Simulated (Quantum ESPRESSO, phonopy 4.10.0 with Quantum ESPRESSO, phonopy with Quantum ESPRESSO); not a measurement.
## PmS: vibrational entropy S against temperature, fitted and tested on a withheld row

System: PmS, 1 Pm and 1 S in the cell, space group Fm-3m. Cell as run: a = 4.028, b = 4.028, c = 4.028 Å, angles 60.0, 60.0, 60.0°, 2 atoms.

Method: DFT PBE, scalar-relativistic, plane waves, PseudoDojo norm-conserving, 4f in core pseudopotentials (phonopy 4.10.0 with Quantum ESPRESSO 7.5). Settings shared by all rows: cutoff 44 Ry, 5×5×5 k-mesh, Marzari-Vanderbilt occupations, smearing width 0.02 Ry, 2×2×2 supercell, displacement 0.02 Å, n displaced cells 2. The files freeze the 4f shell of Pm into the core, so its moment is left out. These are harmonic frequencies at zero temperature: anharmonic shifts and linewidths and thermal expansion are left out. Spin-orbit coupling is left out, which can matter for the heavy elements here. The runs are without spin polarisation, although the cell has an odd electron count or an open d or f shell, so a magnetic state was not tested. The 4f electrons are frozen in the core as for a trivalent ion, so their moments and any magnetic order are left out.

Harmonic thermodynamic functions per atom, summed over the density of states scaled to three modes an atom; melting is ignored.

Computed values, one withheld:

```csv
temperature (K),vibrational entropy S (J/mol-atom/K)
0,0.00
50,5.16
100,13.40
200,26.45
300,35.58
400,42.39
500,47.78
600,?
700,56.02
800,59.31
900,62.23
1000,64.84
```

**Question.** What vibrational entropy S should the row at temperature = 600 K hold? Fit a suitable law to the other rows.

**Law.** At high temperature the harmonic entropy is S = 3R [ln(T/θ₀) + 1] + b/T², with kθ₀ the geometric mean of ħω, so S − 3R ln T is a straight line in 1/T² (3R = 24.943 J/(mol K), T in K). Only rows from 300 K up are used. In symbols, S − 3R ln T = c0 + c1 (10⁴/T²), with vibrational entropy S in J/mol-atom/K.

**Fit.** Least squares on 7 rows: the means are 0.0388556 for 10⁴/T² and -107.243 for S − 3R ln T; the sums about the means are Sxx = 0.00819644 and Sxy = 0.0628422. So c1 = Sxy/Sxx = 7.667 and c0 = -107.243 − c1 × 0.0388556 = -107.541.

```csv
temperature (K),10⁴/T²,S − 3R ln T,computed,fit,computed − fit
300,0.11111,-106.6917,35.58,35.583,-0.003
400,0.0625,-107.0575,42.39,42.386,0.004
500,0.04,-107.2335,47.78,47.779,0.001
700,0.020408,-107.3862,56.02,56.022,-0.002
800,0.015625,-107.4269,59.31,59.316,-0.006
900,0.012346,-107.4449,62.23,62.229,0.001
1000,0.01,-107.4629,64.84,64.839,0.001
```

The intercept is 3R (1 − ln θ₀), so θ₀ = exp(1 − c0/3R) = 203 K, or 141 cm⁻¹.

**Prediction.** At temperature = 600 K, 10⁴/T² = 0.027778, the fit gives S − 3R ln T = -107.3280, so the law predicts 52.233 J/mol-atom/K. The computed value is 52.23 J/mol-atom/K, within one unit of its last digit of the prediction. The row lies between fitted rows, so this is an interpolation.

[Host names and launcher messages were left out of these logs when they were recorded.]

[Logs are printed without paths, hosts, clocks, repeated set-up lines and the standing remarks that a program may print on its own settings, such as how far it seeks lower states.]

[Hosts, paths, dates, database ids (printed as entryN), source tags and the programs' standing remarks are cut or masked in the printed files.]
